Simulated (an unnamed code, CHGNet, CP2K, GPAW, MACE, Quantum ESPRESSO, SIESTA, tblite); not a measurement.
# CP2K on I-4 (COD entry) Al2CdS4, size series (56 atoms): settings against a plane-wave reference, part 3 of 4

How do the settings of CP2K change the result for I-4 (COD entry) Al2CdS4, size series (56 atoms)? A plane-wave run serves as the yardstick.

Program: CP2K 2026.2; the method stands at each step. Banners, paths, timers and routine set-up lines are dropped from the logs unmarked, and long logs keep their key lines alone; longer cuts are marked.

So far. Step 6 (PBE+D4, DZVP-MOLOPT-SR, 350/50 Ry, diagonalisation): Against the first run (6.8 %), the force difference from the reference is 6.9 %; the model has changed, so this is no error of the program alone. Step 7 (PBE, DZVP-MOLOPT-SR, 350/30 Ry, diagonalisation): Against the first run (6.8 %), the force difference from the reference is 6.8 %: the change moves forces by 1.4 meV/Å r.m.s., so most of the difference comes from elsewhere.

## (8) r2SCAN, SCAN potentials, DZVP-UZH(SCAN), 600/50 Ry, diagonalisation

Method: Kohn-Sham DFT, r2SCAN, GTH-SCAN pseudopotentials, Gaussian and plane waves, DZVP-MOLOPT (UZH set), diagonalisation.

Contents of input.inp:

```
&GLOBAL
  PROJECT cell
  RUN_TYPE ENERGY_FORCE
  PRINT_LEVEL LOW
&END GLOBAL
&FORCE_EVAL
  METHOD QS
  STRESS_TENSOR ANALYTICAL
  &DFT
    BASIS_SET_FILE_NAME BASIS_MOLOPT_UZH
    POTENTIAL_FILE_NAME POTENTIAL_UZH
    &MGRID
      CUTOFF 600
      REL_CUTOFF 50
      NGRIDS 5
    &END MGRID
    &QS
      EPS_DEFAULT 1.0E-12
    &END QS
    &SCF
      SCF_GUESS ATOMIC
      EPS_SCF 1.0E-06
      MAX_SCF 200
      ADDED_MOS 30
      &DIAGONALIZATION
        ALGORITHM STANDARD
      &END DIAGONALIZATION
      &SMEAR ON
        METHOD FERMI_DIRAC
        ELECTRONIC_TEMPERATURE [K] 580
      &END SMEAR
      &MIXING
        METHOD BROYDEN_MIXING
        ALPHA 0.15
        NBROYDEN 8
      &END MIXING
      &PRINT
        &RESTART OFF
        &END RESTART
      &END PRINT
    &END SCF
    &XC
      &XC_FUNCTIONAL
        &MGGA_X_R2SCAN
        &END MGGA_X_R2SCAN
        &MGGA_C_R2SCAN
        &END MGGA_C_R2SCAN
      &END XC_FUNCTIONAL
    &END XC
    &PRINT
      &MULLIKEN ON
      &END MULLIKEN
      &LOWDIN ON
      &END LOWDIN
      &MO ON
        EIGENVALUES T
        OCCUPATION_NUMBERS T
        MO_INDEX_RANGE 157 180
        &EACH
          QS_SCF 0
        &END EACH
        ADD_LAST NUMERIC
      &END MO
    &END PRINT
  &END DFT
  &SUBSYS
    &CELL
      A 11.12800 0.00000 0.00000
      B 0.00000 11.12800 0.00000
      C 0.00000 0.00000 10.32000
    &END CELL
    &COORD
      SCALED
[... 56 atom lines left out: the same atoms as in the first run ...]
    &END COORD
    &KIND Al
      BASIS_SET DZVP-MOLOPT-SCAN-GTH-q3
      POTENTIAL GTH-SCAN-q3
    &END KIND
    &KIND Cd
      BASIS_SET DZVP-MOLOPT-SCAN-GTH-q12
      POTENTIAL GTH-SCAN-q12
    &END KIND
    &KIND S
      BASIS_SET DZVP-MOLOPT-SCAN-GTH-q6
      POTENTIAL GTH-SCAN-q6
    &END KIND
  &END SUBSYS
  &PRINT
    &FORCES ON
    &END FORCES
    &STRESS_TENSOR ON
    &END STRESS_TENSOR
  &END PRINT
&END FORCE_EVAL
```

Command:

```sh
OMP_NUM_THREADS=1 mpirun -np 4 cp2k.psmp -i input.inp > output.txt
```

Numbers of over 12 decimals in the logs are rounded to 6 here.

Log:

```text
CP2K| version string:                                       CP2K version 2026.2
 CP2K| Input file name                                                 input.inp
 GLOBAL| Basis set file name                                    BASIS_MOLOPT_UZH
 GLOBAL| Potential file name                                       POTENTIAL_UZH
[... lines left out ...]
 Number of electrons:                                                        336
[... lines left out ...]
  Step     Update method    Convergence         Total energy    Change
[... lines left out ...]
  *** SCF run converged in    16 steps ***
[... lines left out ...]
  Fermi energy:                                                 0.152355
  Total energy:                                              -727.049617
  Total energy (extrapolated to T->0):                       -727.049617
[... lines left out ...]
 MO| E(Fermi):            0.152355 a.u.          4.145799 eV
[... lines left out ...]
 ENERGY| Total FORCE_EVAL ( QS ) energy [hartree]           -727.049630
[... lines left out ...]
 FORCES|      1 -2.02956607E-02 -1.12590886E-02 -1.32044892E-02   2.67027986E-02
 FORCES|      2 -1.28769701E-02  1.11042127E-02  6.05091858E-04   1.70142891E-02
 FORCES|      3 -3.62734253E-03 -1.62140045E-02  4.00477520E-03   1.70906343E-02
[...]
FORCES|     55  2.50616368E-03  3.97810504E-02 -3.67154815E-03   4.00286534E-02
 FORCES|     56 -4.27060946E-03 -2.40428289E-02 -2.05585381E-02   3.19209839E-02
 FORCES| Sum    -1.75647262E-04 -1.07067240E-03  1.71933395E-03
 FORCES| Total atomic force                                       2.03305203E-03
 STRESS| Analytical stress tensor [bar]
 STRESS|                        x                   y                   z
 STRESS|      x       -1.05885461364E+04   6.84963110368E+03  -1.53492845115E+03
 STRESS|      y        6.84963110368E+03  -9.12429634412E+03   5.00137062856E+03
 STRESS|      z       -1.53492845115E+03   5.00137062856E+03   4.97696433446E+03
 STRESS| 1/3 Trace                                            -4.91195938202E+03
```

Against the reference:

| Property | Result |
| --- | --- |
| r.m.s. force component | 1.33 eV/Å |
| r.m.s. difference of force components | 122.9 meV/Å |
| longest difference of force vectors | 446.9 meV/Å |
| force difference over r.m.s. force | 9.806 % |
| slope of forces against the reference's | 1.058 |
| correlation of force components | 0.9972 |
| gap (highest filled to lowest empty level) | 2.549 eV |
| gap difference | 0.3791 eV |
| pressure | -0.4912 GPa |
| pressure difference | -1.723 GPa |

Against the first run (6.8 %), the force difference from the reference is 9.8 %; the model has changed, so this is no error of the program alone.

## (9) PBE, DZVP-MOLOPT (SR for Al, Cd), 350/50 Ry, diagonalisation

Method: Kohn-Sham DFT, PBE, GTH-PBE pseudopotentials, Gaussian and plane waves, DZVP-MOLOPT-GTH, diagonalisation.

input.inp: that of step 8 with these lines changed.

```diff
@@ -9,8 +9,7 @@
   &DFT
-    BASIS_SET_FILE_NAME BASIS_MOLOPT_UZH
-    POTENTIAL_FILE_NAME POTENTIAL_UZH
+    BASIS_SET_FILE_NAME BASIS_MOLOPT
+    POTENTIAL_FILE_NAME GTH_POTENTIALS
     &MGRID
-      CUTOFF 600
+      CUTOFF 350
       REL_CUTOFF 50
-      NGRIDS 5
     &END MGRID
@@ -42,7 +41,3 @@
     &XC
-      &XC_FUNCTIONAL
-        &MGGA_X_R2SCAN
-        &END MGGA_X_R2SCAN
-        &MGGA_C_R2SCAN
-        &END MGGA_C_R2SCAN
+      &XC_FUNCTIONAL PBE
       &END XC_FUNCTIONAL
@@ -76,12 +71,12 @@
     &KIND Al
-      BASIS_SET DZVP-MOLOPT-SCAN-GTH-q3
-      POTENTIAL GTH-SCAN-q3
+      BASIS_SET DZVP-MOLOPT-SR-GTH-q3
+      POTENTIAL GTH-PBE-q3
     &END KIND
     &KIND Cd
-      BASIS_SET DZVP-MOLOPT-SCAN-GTH-q12
-      POTENTIAL GTH-SCAN-q12
+      BASIS_SET DZVP-MOLOPT-SR-GTH-q12
+      POTENTIAL GTH-PBE-q12
     &END KIND
     &KIND S
-      BASIS_SET DZVP-MOLOPT-SCAN-GTH-q6
-      POTENTIAL GTH-SCAN-q6
+      BASIS_SET DZVP-MOLOPT-GTH-q6
+      POTENTIAL GTH-PBE-q6
     &END KIND
```

Command:

```sh
OMP_NUM_THREADS=2 cp2k.psmp -i input.inp > output.txt
```

Log:

```text
CP2K| version string:                                       CP2K version 2026.2
 CP2K| Input file name                                                 input.inp
 GLOBAL| Basis set file name                                        BASIS_MOLOPT
 GLOBAL| Potential file name                                      GTH_POTENTIALS
[... lines left out ...]
 Number of electrons:                                                        336
[... lines left out ...]
  Step     Update method    Convergence         Total energy    Change
[... lines left out ...]
  *** SCF run converged in    17 steps ***
[... lines left out ...]
  Fermi energy:                                                 0.153584
  Total energy:                                              -730.061856
  Total energy (extrapolated to T->0):                       -730.061856
[... lines left out ...]
 MO| E(Fermi):            0.153584 a.u.          4.179237 eV
[... lines left out ...]
 ENERGY| Total FORCE_EVAL ( QS ) energy [hartree]           -730.061867
[... lines left out ...]
 FORCES|      1 -2.11613207E-02 -1.30711320E-02 -1.37716886E-02   2.84308880E-02
 FORCES|      2 -1.47662225E-02  1.24498754E-02 -2.48753076E-04   1.93158640E-02
 FORCES|      3 -4.00231486E-03 -1.64337371E-02  3.56240923E-03   1.72851671E-02
[...]
FORCES|     55  1.24212487E-03  3.69783500E-02 -4.67668363E-03   3.72936002E-02
 FORCES|     56 -4.13347103E-03 -2.18746410E-02 -2.19126449E-02   3.12369894E-02
 FORCES| Sum    -3.59780290E-04  1.43714716E-06 -3.77072153E-04
 FORCES| Total atomic force                                       5.21178790E-04
 STRESS| Analytical stress tensor [bar]
 STRESS|                        x                   y                   z
 STRESS|      x        9.06122153930E+03   6.82218592517E+03  -1.43743689437E+03
 STRESS|      y        6.82218592517E+03   1.07484411157E+04   5.99853279453E+03
 STRESS|      z       -1.43743689437E+03   5.99853279453E+03   2.40331438612E+04
 STRESS| 1/3 Trace                                             1.46142688387E+04
```

Compared with the plane-wave run:

- r.m.s. force component: 1.309 eV/Å
- r.m.s. difference of force components: 73.83 meV/Å
- longest difference of force vectors: 300.9 meV/Å
- force difference over r.m.s. force: 5.889 %
- slope of forces against the reference's: 1.043
- correlation of force components: 0.9993
- gap (highest filled to lowest empty level): 2.12 eV
- gap difference: -0.0496 eV
- pressure: 1.461 GPa
- pressure difference: 0.2297 GPa

Against the first run (6.8 %), the force difference from the reference is 5.9 %, with 824 basis functions against 824.

## (10) PBE, DZVP-MOLOPT-SR, 244/50 Ry, diagonalisation

Method: Kohn-Sham DFT, PBE, GTH-PBE pseudopotentials, Gaussian and plane waves, DZVP-MOLOPT-SR-GTH, diagonalisation.

input.inp: that of step 9 with these lines changed.

```diff
@@ -12,3 +12,3 @@
     &MGRID
-      CUTOFF 350
+      CUTOFF 244
       REL_CUTOFF 50
@@ -66,6 +66,6 @@
     &END CELL
-    &COORD
-      SCALED
-[... 56 atom lines left out: the same atoms as in the first run ...]
-    &END COORD
+    &TOPOLOGY
+      COORD_FILE_NAME structure.xyz
+      COORD_FILE_FORMAT XYZ
+    &END TOPOLOGY
     &KIND Al
@@ -79,3 +79,3 @@
     &KIND S
-      BASIS_SET DZVP-MOLOPT-GTH-q6
+      BASIS_SET DZVP-MOLOPT-SR-GTH-q6
       POTENTIAL GTH-PBE-q6
```

Contents of structure.xyz:

```xyz
56

[... 56 atom lines left out: the same atoms as in the first run ...]
```

Log:

```text
CP2K| version string:                                       CP2K version 2026.2
 CP2K| Input file name                                                 input.inp
 GLOBAL| Basis set file name                                        BASIS_MOLOPT
 GLOBAL| Potential file name                                      GTH_POTENTIALS
[... lines left out ...]
 Number of electrons:                                                        336
[... lines left out ...]
  Step     Update method    Convergence         Total energy    Change
[... lines left out ...]
  *** SCF run converged in    17 steps ***
[... lines left out ...]
  Fermi energy:                                                 0.153402
  Total energy:                                              -729.990451
  Total energy (extrapolated to T->0):                       -729.990451
[... lines left out ...]
 MO| E(Fermi):            0.153402 a.u.          4.174276 eV
[... lines left out ...]
 ENERGY| Total FORCE_EVAL ( QS ) energy [hartree]           -729.990461
[... lines left out ...]
 FORCES|      1 -2.11153252E-02 -1.30711187E-02 -1.37148500E-02   2.83691419E-02
 FORCES|      2 -1.47464942E-02  1.24689461E-02 -1.87106163E-04   1.93123980E-02
 FORCES|      3 -3.93430728E-03 -1.63180712E-02  3.52481289E-03   1.71517500E-02
[...]
FORCES|     55  7.30549354E-04  3.68510317E-02 -5.18833008E-03   3.72216470E-02
 FORCES|     56 -3.60213050E-03 -2.18800074E-02 -2.22733857E-02   3.14295049E-02
 FORCES| Sum    -4.84531971E-04  9.86584078E-04  6.62536087E-04
 FORCES| Total atomic force                                       1.28338359E-03
 STRESS| Analytical stress tensor [bar]
 STRESS|                        x                   y                   z
 STRESS|      x        9.34521967991E+03   6.86911474960E+03  -1.43299307510E+03
 STRESS|      y        6.86911474960E+03   1.10770921885E+04   6.00883961727E+03
 STRESS|      z       -1.43299307510E+03   6.00883961727E+03   2.39941645031E+04
 STRESS| 1/3 Trace                                             1.48054921238E+04
```

Against the reference:

```
r.m.s. force component                           : 1.313 eV/Å
r.m.s. difference of force components            : 85.03 meV/Å
longest difference of force vectors              : 325.7 meV/Å
force difference over r.m.s. force               : 6.782 %
slope of forces against the reference's          : 1.046
correlation of force components                  : 0.9989
gap (highest filled to lowest empty level) : 2.115 eV
gap difference                                   : -0.0547 eV
pressure                                         : 1.48 GPa
pressure difference                              : 0.2488 GPa
energy less the same-level run's                 : 0.0369 meV/atom
r.m.s. force difference from the same-level run  : 8.38 meV/Å
```

Against the first run (6.8 %), the force difference from the reference is 6.8 %: the change moves forces by 8.4 meV/Å r.m.s., so most of the difference comes from elsewhere.

## (11) PBEsol, PBE potentials, DZVP-MOLOPT-SR, 350/50 Ry, diagonalisation

Method: Kohn-Sham DFT, PBEsol, GTH-PBE pseudopotentials, Gaussian and plane waves, DZVP-MOLOPT-SR-GTH, diagonalisation.

input.inp: that of step 10 with these lines changed.

```diff
@@ -12,3 +12,3 @@
     &MGRID
-      CUTOFF 244
+      CUTOFF 350
       REL_CUTOFF 50
@@ -41,3 +41,6 @@
     &XC
-      &XC_FUNCTIONAL PBE
+      &XC_FUNCTIONAL
+        &PBE
+          PARAMETRIZATION PBESOL
+        &END PBE
       &END XC_FUNCTIONAL
@@ -66,6 +69,6 @@
     &END CELL
-    &TOPOLOGY
-      COORD_FILE_NAME structure.xyz
-      COORD_FILE_FORMAT XYZ
-    &END TOPOLOGY
+    &COORD
+      SCALED
+[... 56 atom lines left out: the same atoms as in the first run ...]
+    &END COORD
     &KIND Al
```

Log:

```text
CP2K| version string:                                       CP2K version 2026.2
 CP2K| Input file name                                                 input.inp
 GLOBAL| Basis set file name                                        BASIS_MOLOPT
 GLOBAL| Potential file name                                      GTH_POTENTIALS
 GLOBAL| Run type                                                   ENERGY_FORCE
 GLOBAL| Total number of message passing processes                             1
 GLOBAL| Number of threads for this process                                    2
 TOTAL NUMBERS AND MAXIMUM NUMBERS
  Total number of            - Atomic kinds:                                   3
                             - Atoms:                                         56
[... lines left out ...]
                        Smear method:                                FERMI_DIRAC
[... lines left out ...]
 Number of electrons:                                                        336
[... lines left out ...]
  Step     Update method    Convergence         Total energy    Change
[... lines left out ...]
  *** SCF run converged in    15 steps ***
[... lines left out ...]
  Fermi energy:                                                 0.150497
  Total energy:                                              -728.398834
  Total energy (extrapolated to T->0):                       -728.398834
[... lines left out ...]
 MO| E(Fermi):            0.150497 a.u.          4.095231 eV
[... lines left out ...]
       1     Al       1          2.697423                              0.302577
       2     Al       1          2.755322                              0.244678
       3     Al       1          2.625217                              0.374783
[...]
# Total charge                            336.000000                  0.000000
 !-----------------------------------------------------------------------------!
 LOWDIN POPULATION ANALYSIS
 #  Atom  Element  Kind  Atomic population                           Net charge
[...]
55     S        3          5.471920                              0.528080
      56     S        3          5.456287                              0.543713
 # Total charge                            336.000000                 -0.000000
 ENERGY| Total FORCE_EVAL ( QS ) energy [hartree]           -728.398708
 FORCES| Atomic forces [hartree/bohr]
 FORCES|   Atom     x               y               z               |f|
 FORCES|      1 -2.16223128E-02 -1.39492160E-02 -1.39176762E-02   2.92541749E-02
 FORCES|      2 -1.54819257E-02  1.33178463E-02 -6.10869414E-04   2.04310601E-02
 FORCES|      3 -4.01458077E-03 -1.64225800E-02  3.41665281E-03   1.72479422E-02
[...]
FORCES|     55  1.54391321E-03  3.34341396E-02 -4.40635138E-03   3.37585736E-02
 FORCES|     56 -5.39101321E-03 -1.86907717E-02 -2.16555658E-02   2.91096462E-02
 FORCES| Sum     1.45128352E-06  3.81611636E-05 -2.07525183E-04
 FORCES| Total atomic force                                       2.11009674E-04
 STRESS| Analytical stress tensor [bar]
 STRESS|                        x                   y                   z
 STRESS|      x       -5.55381624753E+03   6.72248798946E+03  -1.36559062202E+03
 STRESS|      y        6.72248798946E+03  -3.91662489804E+03   6.57639111242E+03
 STRESS|      z       -1.36559062202E+03   6.57639111242E+03   8.91220861330E+03
 STRESS| 1/3 Trace                                            -1.86077510756E+02
```

Numbers from this run, and their distance from the reference:

```
r.m.s. force component                           : 1.257 eV/Å
r.m.s. difference of force components            : 55.49 meV/Å
longest difference of force vectors              : 155.5 meV/Å
force difference over r.m.s. force               : 4.426 %
slope of forces against the reference's          : 1.002
correlation of force components                  : 0.999
gap (highest filled to lowest empty level) : 2.021 eV
gap difference                                   : -0.1492 eV
pressure                                         : -0.0186 GPa
pressure difference                              : -1.25 GPa
```

Against the first run (6.8 %), the force difference from the reference is 4.4 %; another functional landing nearer a PBE reference means that errors partly cancel.

[end of part 3 of 4]

[Also dropped from logs without a mark: logging warnings of Python, and SIESTA's first energy breakdown and zero terms.]

[Logs are printed without paths, hosts, clocks, repeated set-up lines and the standing remarks that a program may print on its own settings, such as how far it seeks lower states.]

[Hosts, paths, dates, database ids (printed as entryN), source tags and the programs' standing remarks are cut or masked in the printed files.]

[This study's Quantum ESPRESSO runs used version 7.5.]
